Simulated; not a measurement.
# Cost against accuracy in the optics of MgI2 (model structure)

How far do the settings move the optical read-outs of MgI2 (model structure)? The cell was made here by substitution or stacking, whether or not such a phase is known.

Main program and level: unnamed code; DFT, PBE, plane-wave PAW, default files, scalar-relativistic, independent-particle optical response without local fields.

Report form: the programs' logs are mostly left out.

In doubt: masses and optical values from hybrid runs of this build are listed as unsure, which bears on optical spectra.

## 1. Set-up

The cell holds 3 atoms: 2 I and 1 Mg. Cell: a = 4.323 Å, b = 4.323 Å, c = 30.600 Å, α = 90.0°, β = 90.0°, γ = 60.0°. All Cd replaced by Mg in a single layer of CdI2. Vacuum lies along c. The height across the vacuum is the one that the program set for its solve, not the one typed.

## 2. Relaxation

The structure was built or cut out here, so it is relaxed before any spectrum is computed.

This step: DFT, PBE, plane-wave PAW, default files, scalar-relativistic, relaxation.

File input.yaml:

```yaml
crystal:
  lattice:
    - [4.32305862, 0.0, 0.0]
    - [2.16152931, 3.74387859, 0.0]
    - [0.0, 0.0, 19.42214369]
  atoms:
    - { symbol: I, position: [0.66666667, 0.66666667, 0.41246465] }
    - { symbol: I, position: [0.33333333, 0.33333333, 0.58753535] }
    - { symbol: Mg, position: [0.0, 0.0, 0.49998571] }
  periodic: [true, true, false]
kpoints:
  mp_grid: { grid: [7, 7, 1] }
scf:
  occupations: { method: fermi_dirac, width: 0.05 }
hamiltonian:
  xc: pbe
  pseudopotentials: { kind: paw }
output:
  forces: true
  stress: true
relax:
  f_tol: 0.02
  max_steps: 50
  cell: {}
```

Run with:

```
$ dft run input.yaml --threads 4 --pin off --max-ram 8192MiB --backend cpu --events-out ev --progress --plain --runs-dir out
```

Wall time 3.4 s (4 threads of AMD EPYC 9R45, shared host); peak memory 0.83 GiB.

With the open boundary the program solves in a cell lengthened to 30.6 Å along the normal; volumes below are of that cell.

The steps of the relaxation:

```csv
step,energy less that of the first step (eV),largest force component (eV/Å),volume (Å³)
1,0.0000,0.2832,495.27
2,-0.0292,0.1019,487.85
3,-0.0403,0.0330,479.83
4,-0.0454,0.0020,467.66
5*,-0.0449,0.0019,467.66
```

Relaxation steps marked * repeat the geometry before them on a plane-wave basis chosen anew for their cell, so energy and pressure can jump there.

Forces are held to the 12 operations that the run works with; a distortion that breaks them can't arise in this run.

```
cell as run  before  after  change
      a (Å)   4.323  4.201  -2.8 %
      b (Å)   4.323  4.201  -2.8 %
```

The atoms that moved most (Å, along periodic axes as changes of fractional coordinates times the final cell, across vacuum about the mean position):

| atom | dx | dy | dz | length |
| --- | --- | --- | --- | --- |
| I1 | 0.000 | 0.000 | 0.025 | 0.025 |
| I2 | 0.000 | 0.000 | -0.025 | 0.025 |

The relaxed structure:

```cif
data_structure
_symmetry_space_group_name_H-M 'P 1'
_symmetry_Int_Tables_number 1
_cell_length_a 4.2008
_cell_length_b 4.2008
_cell_length_c 30.6005
_cell_angle_alpha 90.000
_cell_angle_beta 90.000
_cell_angle_gamma 60.000
_cell_volume 467.66
loop_
_atom_site_label
_atom_site_type_symbol
_atom_site_fract_x
_atom_site_fract_y
_atom_site_fract_z
_atom_site_occupancy
I1 I 0.66667 0.66667 0.26259 1
I2 I 0.33333 0.33333 0.37210 1
Mg3 Mg 0.00000 0.00000 0.31735 1
```

The relaxation ends with a largest force component of 0.0019 eV/Å.

## 3. Spectrum

With the density converged, the vertical transitions are summed over the zone.

This step: DFT, PBE, plane-wave PAW, default files, scalar-relativistic, independent-particle optical response without local fields.

File input.yaml:

```yaml
crystal:
  lattice:
    - [4.2008339643, 0.0, 0.0]
    - [2.1004169821, 3.6380289301, 0.0]
    - [0.0, 0.0, 18.35]
  atoms:
    - { symbol: I, position: [0.6666666667, 0.6666666667, 0.4086909954] }
    - { symbol: I, position: [0.3333333333, 0.3333333333, 0.5913090046] }
    - { symbol: Mg, position: [0.0, 0.0, 0.5] }
kpoints:
  mp_grid: { grid: [7, 7, 1] }
scf:
  occupations: { method: fixed }
hamiltonian:
  xc: pbe
  pseudopotentials: { kind: paw }
output:
  optics:
    e_range: [0, 20]
    de: 0.05
    sigma: 0.1
    nscf_kmesh: { grid: [15, 15, 1] }
    bands: { spectra_wanted_up_to: 20 }
```

It took 13 s on 4 threads; peak memory 1.4 GiB.

Read-outs, printed or worked out from the files:

| Property | Result |
| --- | --- |
| static polarisability along x | 2.118 Å |
| onset (0.5 % absorbance, or the direct gap if higher) | 3.995 eV |
| strongest absorbance peak | 7.278 eV |
| peak absorbance | 21.80 % |
| least direct gap on the mesh | 3.995 eV |
| bands summed | 106 |
| spectra valid up to | 26.77 eV |
| program's estimate of the k-sum error in Im epsilon | 0.08 % |
| electrons in the f-sum | 26.75 |

The absorbance of the free sheet, E ∥ x or y has structure finer than the step of the table below, so its rows give means over 0.5 eV, whole bins alone (the curve runs from 0 to 20 eV). Peaks (eV: height): 5.25: 16.4, 5.90: 19.3, 7.30: 21.7, 7.95: 17.7.

Absorbance of the free sheet, E ∥ x or y against photon energy; means over each step:

photon energy (eV), absorbance of the free sheet, E ∥ x or y (%) and a bar:
```
      3.5        0.0 
      4.0        1.4 ##
      4.5        3.4 ######
      5.0       12.0 ####################
      5.5       11.7 ####################
      6.0       16.3 ############################
      6.5       15.7 ###########################
      7.0       17.7 ##############################
      7.5       16.9 #############################
      8.0       15.9 ###########################
      8.5       11.5 ###################
      9.0        7.4 #############
      9.5        6.3 ###########
     10.0        6.9 ############
     10.5        6.6 ###########
     11.0        5.5 #########
     11.5        4.1 #######
     12.0        3.5 ######
     12.5        3.6 ######
     13.0        3.3 ######
     13.5        2.5 ####
     14.0        2.6 ####
     14.5        2.6 ####
     15.0        3.1 #####
     15.5        2.5 ####
     16.0        2.2 ####
     16.5        2.0 ###
     17.0        2.4 ####
     17.5        2.0 ###
     18.0        1.9 ###
     18.5        1.8 ###
     19.0        1.6 ###
     19.5        1.4 ##
```

## 4. PBE on a coarse mesh, 6×6×1

A hybrid is affordable only on a coarse mesh and without interpolation, so the base functional is run as a yardstick in that way too.

input.yaml, the sections that differ from step 3:

```yaml
kpoints:
  mp_grid: { grid: [4, 4, 1] }
scf:
  occupations: { method: fixed }
  n_extra_bands: 16
output:
  optics:
    e_range: [0, 20]
    de: 0.05
    sigma: 0.15
    nscf_kmesh: { grid: [6, 6, 1] }
    kdotp_interpolation: "off"
    bands: scf
# crystal, hamiltonian: as in step 3
```

The job ended after 1.3 s (4 threads; peak memory 0.55 GiB; 4 s of CPU time).

This step gave:

| Quantity | Value |
| --- | --- |
| static polarisability along x | 2.035 Å |
| least direct gap on the mesh | 3.991 eV |
| bands summed | 38 |
| spectra valid up to | 10.58 eV |
| electrons in the f-sum | 14.41 |

The sum runs over mesh points 0.29 Å⁻¹ apart with no interpolation, so peaks are partly noise of the mesh and static values carry its error.

The runs together. Absorbance of the free sheet against photon energy; read off at these points:

| photon energy (eV) | base run (%) | PBE on a coarse mesh, 6×6×1 (%) |
| --- | --- | --- |
| 3.0 | 0 | 0 |
| 4.0 | 1.49 | 4.47 |
| 5.0 | 12.1 | 16.2 |
| 5.2 | 15.6 | 15.1 |
| 6.0 | 18.2 | 21.2 |
| 7.0 | 17.3 | 16.7 |
| 7.3 | 21.7 | 23.6 |
| 8.0 | 17.4 | 22.0 |
| 9.0 | 7.26 | 5.50 |
| 10.0 | 6.86 | 5.21 |
| 10.2 | 7.47 | 4.00 |
| 11.0 | 5.04 | - |
| 12.0 | 3.46 | - |
| 13.0 | 3.43 | - |
| 14.0 | 2.43 | - |
| 15.0 | 3.41 | - |
| 16.0 | 2.22 | - |
| 17.0 | 2.33 | - |
| 18.0 | 1.86 | - |
| 19.0 | 1.66 | - |
| 20.0 | 1.40 | - |

The static polarisability goes from 2.12 to 2.03 Å and the least direct gap stays at 3.99 eV, in 11 % of the base run's time. The lines are 0.15 eV wide here and 0.1 eV there, which moves peaks by itself.

## 5. Hybrid HSE06

A hybrid functional mixes in exact exchange, which opens the gap towards quasiparticle values at a higher cost.

This step: DFT, HSE06, plane-wave PAW, default files, scalar-relativistic, independent-particle optical response without local fields.

Changes to input.yaml since step 4:

```diff
@@ -15,3 +15,3 @@
 hamiltonian:
-  xc: pbe
+  xc: hse06
   pseudopotentials: { kind: paw }
@@ -23,3 +23,2 @@
     nscf_kmesh: { grid: [6, 6, 1] }
-    kdotp_interpolation: "off"
     bands: scf
```

Elapsed: 1.7 min, on 4 threads; peak memory 2 GiB; 6.1 min of CPU time.

This step gave:

* static polarisability along x: 1.620 Å
* least direct gap on the mesh: 5.013 eV
* spectra valid up to: 8.914 eV
* electrons in the f-sum: 15.64

The sum runs over mesh points 0.29 Å⁻¹ apart with no interpolation, so peaks are partly noise of the mesh and static values carry its error.

The runs together. Absorbance of the free sheet against photon energy; read off at these points:

```csv
photon energy (eV),yardstick (%),hybrid HSE06 (%)
3.500,9.0e-5,0
3.750,0.329,0
4.000,4.47,0
4.250,0.281,0
4.500,1.09,3.4e-5
4.750,10.7,0.199
5.000,16.2,4.35
5.100,18.6,3.24
5.250,11.8,0.427
5.500,9.59,0.478
5.750,14.0,9.64
5.950,22.5,11.1
6.000,21.2,13.4
6.250,8.06,16.3
6.500,11.5,9.56
6.750,16.7,14.2
6.900,18.0,19.2
7.000,16.7,20.0
7.250,22.6,10.9
7.300,23.6,9.36
7.500,17.1,13.6
7.750,14.0,13.3
8.000,22.0,18.5
8.250,13.1,24.4
8.350,10.6,26.3
8.500,10.2,19.2
8.750,10.4,12.5
9.000,5.50,-
9.250,5.81,-
9.500,7.12,-
9.750,6.75,-
10.000,5.21,-
10.250,4.59,-
10.500,5.83,-
```

Against “PBE on a coarse mesh, 6×6×1”: The static polarisability goes from 2.03 to 1.62 Å and the least direct gap goes from 3.99 to 5.01 eV, at 77 times that run's time.

## 6. Sum at the mesh points, 13×13×1

Without k·p interpolation the sum runs over the mesh points alone, as most programs do it; it is cheaper and noisier.

This step: DFT, PBE, plane-wave PAW, default files, scalar-relativistic, independent-particle optical response without local fields.

Changes to input.yaml since step 5:

```diff
@@ -10,8 +10,7 @@
 kpoints:
-  mp_grid: { grid: [4, 4, 1] }
+  mp_grid: { grid: [7, 7, 1] }
 scf:
   occupations: { method: fixed }
-  n_extra_bands: 16
 hamiltonian:
-  xc: hse06
+  xc: pbe
   pseudopotentials: { kind: paw }
@@ -21,4 +20,5 @@
     de: 0.05
-    sigma: 0.15
-    nscf_kmesh: { grid: [6, 6, 1] }
-    bands: scf
+    sigma: 0.1
+    nscf_kmesh: { grid: [13, 13, 1] }
+    kdotp_interpolation: "off"
+    bands: { spectra_wanted_up_to: 20 }
```

Run time: 5.7 s. Hardware: 4 threads; peak memory 0.9 GiB.

This step gave:

| Property | Result |
| --- | --- |
| static polarisability along x | 2.118 Å |
| least direct gap on the mesh | 3.995 eV |
| bands summed | 106 |
| spectra valid up to | 26.77 eV |
| electrons in the f-sum | 26.74 |

The sum runs over mesh points 0.13 Å⁻¹ apart with no interpolation, so peaks are partly noise of the mesh and static values carry its error.

The absorbance of the free sheet has structure finer than the step of the table below, so its rows give means over 0.5 eV, whole bins alone (the curve runs from 0 to 20 eV). Peaks (eV: height): base run 5.25: 16.4, 5.90: 19.3, 7.30: 21.7, 7.95: 17.7; sum at the mesh points, 13×13×1 5.15: 18.2, 5.85: 20.9, 6.75: 19.3, 7.25: 25.3, 7.85: 17.1, 10.10: 8.72.

The runs together. Table of absorbance of the free sheet by photon energy; means over each step:

| photon energy (eV) | base run (%) | sum at the mesh points, 13×13×1 (%) |
| --- | --- | --- |
| 3.5 | 4.1e-5 | 2.0e-4 |
| 4.0 | 1.38 | 1.33 |
| 4.5 | 3.35 | 3.86 |
| 5.0 | 12.0 | 11.9 |
| 5.5 | 11.7 | 10.7 |
| 6.0 | 16.3 | 17.3 |
| 6.5 | 15.7 | 14.9 |
| 7.0 | 17.7 | 18.0 |
| 7.5 | 16.9 | 16.5 |
| 8.0 | 15.9 | 15.9 |
| 8.5 | 11.5 | 11.3 |
| 9.0 | 7.38 | 7.49 |
| 9.5 | 6.27 | 6.43 |
| 10.0 | 6.94 | 6.73 |
| 10.5 | 6.62 | 6.53 |
| 11.0 | 5.46 | 5.66 |
| 11.5 | 4.13 | 3.88 |
| 12.0 | 3.46 | 3.64 |
| 12.5 | 3.60 | 3.62 |
| 13.0 | 3.34 | 3.09 |
| 13.5 | 2.54 | 2.70 |
| 14.0 | 2.56 | 2.42 |
| 14.5 | 2.65 | 2.82 |
| 15.0 | 3.08 | 3.05 |
| 15.5 | 2.54 | 2.43 |
| 16.0 | 2.22 | 2.34 |
| 16.5 | 2.05 | 1.95 |
| 17.0 | 2.38 | 2.57 |
| 17.5 | 2.02 | 1.75 |
| 18.0 | 1.93 | 2.10 |
| 18.5 | 1.83 | 1.85 |
| 19.0 | 1.63 | 1.58 |
| 19.5 | 1.43 | 1.46 |

The static polarisability stays at 2.12 Å and the least direct gap stays at 3.99 eV, in 45 % of the base run's time.

## 7. Settings drawn wide

A setting or two is moved away from the usual value to see whether the spectrum cares.

Changes to input.yaml since step 6:

```diff
@@ -12,3 +12,3 @@
 scf:
-  occupations: { method: fixed }
+  occupations: { method: fermi_dirac, width: 0.1 }
 hamiltonian:
@@ -21,4 +21,3 @@
     sigma: 0.1
-    nscf_kmesh: { grid: [13, 13, 1] }
-    kdotp_interpolation: "off"
+    nscf_kmesh: { grid: [15, 15, 1] }
     bands: { spectra_wanted_up_to: 20 }
```

Elapsed: 16 s, on 4 threads; peak memory 1.7 GiB.

Read-outs, printed or worked out from the files:

```
bands summed                                        : 129
spectra valid up to                                 : 31.38 eV
program's estimate of the k-sum error in Im epsilon : 0.07 %
electrons in the f-sum                              : 31.44
```

The absorbance of the free sheet has structure finer than the step of the table below, so its rows give means over 0.5 eV, whole bins alone (the curve runs from 0 to 20 eV). Peaks (eV: height): base run 5.25: 16.4, 5.90: 19.3, 7.30: 21.7, 7.95: 17.7; settings drawn wide 5.25: 16.4, 5.90: 19.3, 7.30: 21.7, 7.95: 17.7.

The runs together. Absorbance of the free sheet against photon energy; means over each step:

```csv
photon energy (eV),base run (%),settings drawn wide (%)
3.5,4.1e-5,4.1e-5
4.0,1.38,1.39
4.5,3.35,3.35
5.0,12.0,12.0
5.5,11.7,11.7
6.0,16.3,16.3
6.5,15.7,15.7
7.0,17.7,17.7
7.5,16.9,16.9
8.0,15.9,15.9
8.5,11.5,11.5
9.0,7.38,7.38
9.5,6.27,6.27
10.0,6.94,6.94
10.5,6.62,6.62
11.0,5.46,5.46
11.5,4.13,4.13
12.0,3.46,3.46
12.5,3.60,3.60
13.0,3.34,3.34
13.5,2.54,2.54
14.0,2.56,2.56
14.5,2.65,2.65
15.0,3.08,3.08
15.5,2.54,2.54
16.0,2.22,2.22
16.5,2.05,2.05
17.0,2.38,2.38
17.5,2.02,2.02
18.0,1.93,1.93
18.5,1.83,1.83
19.0,1.63,1.63
19.5,1.43,1.43
```

The static polarisability stays at 2.12 Å, the least direct gap stays at 3.99 eV, the onset stays at 3.99 eV and the strongest peak stays at 7.28 eV, at about the same cost.

## 8. One more variant

In this try the input is made faulty on purpose, to show what that does.

Changes to input.yaml since step 7:

```diff
@@ -12,3 +12,4 @@
 scf:
-  occupations: { method: fermi_dirac, width: 0.1 }
+  occupations: { method: fixed }
+  max_iter: 60
 hamiltonian:
@@ -23 +24,2 @@
     bands: { spectra_wanted_up_to: 20 }
+    scheme: voigt
```

It took 0.02 s on 4 threads; peak memory 0.031 GiB.

The run ended with an error.

The program's message: “Error: YAML parse error: error: line 25 column 5: unknown variant `voigt`, expected one of fermi_dirac, gaussian, methfessel_paxton”

The change that led to it: output.optics.scheme = "voigt".

The base run's input doesn't have this fault.

## 9. Runs side by side

Missteps, static runs and runs along another axis are left out of this table.

Times are for 4 threads of AMD EPYC 9R45, shared host. The runs compared:

| no. | run | static polarisability along x (Å) | least direct gap on the mesh (eV) | time | memory (GiB) |
| --- | --- | --- | --- | --- | --- |
| 1 | spectrum | 2.118 | 3.995 | 13 s | 1.4 |
| 2 | PBE on a coarse mesh, 6×6×1 (k not converged) | 2.035 | 3.991 | 1.3 s | 0.55 |
| 3 | hybrid HSE06 (k not converged) | 1.620 | 5.013 | 1.7 min | 2.0 |
| 4 | sum at the mesh points, 13×13×1 (k not converged) | 2.118 | 3.995 | 5.7 s | 0.90 |
| 5 | settings drawn wide | 2.118 | 3.995 | 16 s | 1.7 |

## 10. Summary of results

```json
{
  "static polarisability along x": "2.12 Å",
  "onset (0.5 % absorbance, or the direct gap if higher)": "3.99 eV",
  "strongest absorbance peak": "7.28 eV",
  "peak absorbance": "21.8 %"
}
```

In words: The static polarisability, missteps apart, moves most in “hybrid HSE06, against PBE on a coarse mesh, 6×6×1” (-20 %) and “PBE on a coarse mesh, 6×6×1” (-4 %). It changes by under 1 % in “settings drawn wide” and “sum at the mesh points, 13×13×1”. Lines 0.1 eV wide carry a tail of absorption under the direct gap, past the threshold already at 3.93 eV. Across the runs of step 9 the static polarisability along x runs from 1.62 Å (hybrid HSE06 (k not converged)) to 2.12 Å (spectrum), while the wall time spans a factor of 77. Excitons and phonon-assisted transitions are missing, and so are local fields; PBE gaps are as a rule too small, which pulls the onset down and the polarisability up. In the base run ε includes the program's bounded estimate of what the bands above those summed add. Spin-orbit coupling is left out although heavy atoms are present. In the base run the cell is 18.4 Å high, and the in-plane polarisability is (ε − 1) times that height over 4π; a run in another cell uses its own height.

[Logs are printed without paths, hosts, clocks, repeated set-up lines and the standing remarks that a program may print on its own settings, such as how far it seeks lower states.]

[Hosts, paths, dates, database ids (printed as entryN), source tags and the programs' standing remarks are cut or masked in the printed files.]
